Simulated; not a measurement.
# HfC (Fm-3m): free strain along [100] against strain, fitted and tested on a withheld row

The database entry behind the starting cell differs from later determinations by our own check (about 0.2 % long), so it need not match the best structure at ambient conditions.

System: HfC (Fm-3m), 1 C and 1 Hf in the cell. From the study “HfC (Fm-3m): modes against uniaxial strain along [001]”.

Method: DFT LDA, scalar-relativistic, plane waves, PAW; PAW set soft_1. Settings shared by all rows: cutoff 420 eV. Spin-orbit coupling is left out, which can matter for the heavy elements here. The PAW files were made for PBE; the program adapts parts of them to the functional of the run, but their partial waves stay those of PBE, an approximation that was not tested in this session. Only the zone centre was solved, so an instability at another wavevector cannot show here.

Stress is positive in compression; energies are extrapolated to zero smearing, and E0 is that at rest; the edges not held and the atoms are relaxed in each cell; all runs use 16×16×16 k points and Methfessel-Paxton smearing of 0.2 eV.

Computed values, one withheld:

| strain (%) | free strain along [100] (%) |
| --- | --- |
| -4 | 0.683 |
| -3 | 0.507 |
| -2 | 0.335 |
| -1 | 0.167 |
| 0 | 0.000 |
| 1 | ? |
| 2 | -0.310 |
| 3 | -0.456 |
| 4 | -0.595 |

Choose a law, fit it, and give the withheld free strain along [100] (strain = 1 %).

**Law.** A free edge answers a strain in proportion at first, so a cubic holds the ratio and its change. In symbols, y = c0 + c1 x + c2 x² + c3 x³, both in %, with free strain along [100] in %.

**Fit.** Least squares on 8 rows gives c0 = 0.0015432, c1 = -0.16179, c2 = 0.002661 and c3 = 1.2970e-4.

| strain (%) | computed | fit | computed − fit |
| --- | --- | --- | --- |
| -4 | 0.683 | 0.6830 | 0.0000 |
| -3 | 0.507 | 0.5074 | -0.0004 |
| -2 | 0.335 | 0.3347 | 0.0003 |
| -1 | 0.167 | 0.1659 | 0.0011 |
| 0 | 0.000 | 0.0015 | -0.0015 |
| 2 | -0.310 | -0.3104 | 0.0004 |
| 3 | -0.456 | -0.4564 | 0.0004 |
| 4 | -0.595 | -0.5947 | -0.0003 |

At zero strain the ratio is −c1 = 0.162, the Poisson ratio for this pair of directions.

**Prediction.** At strain = 1 % the law predicts -0.1575 %. The computed value is -0.158 %, within one unit of its last digit of the prediction. The row lies between fitted rows, so this is an interpolation. The miss is of the size of the rounding of the printed values.

Measured cost of this study's runs, whether or not they are used above (LDA, HfC, 2 atoms, cutoff 420 eV), all on 4 threads of Arm Neoverse V1, shared host:

| run | k-mesh | runs | wall time |
| --- | --- | --- | --- |
| cell relaxation | 8×8×8 | 1 | 2 s |
| cell relaxation | 16×16×16 | 10 | 2.9 to 11 s each |
| DFPT phonons | 16×16×16 | 9 | 15 to 37 s each |

[Hosts, paths, dates, database ids (printed as entryN), source tags and the programs' standing remarks are cut or masked in the printed files.]
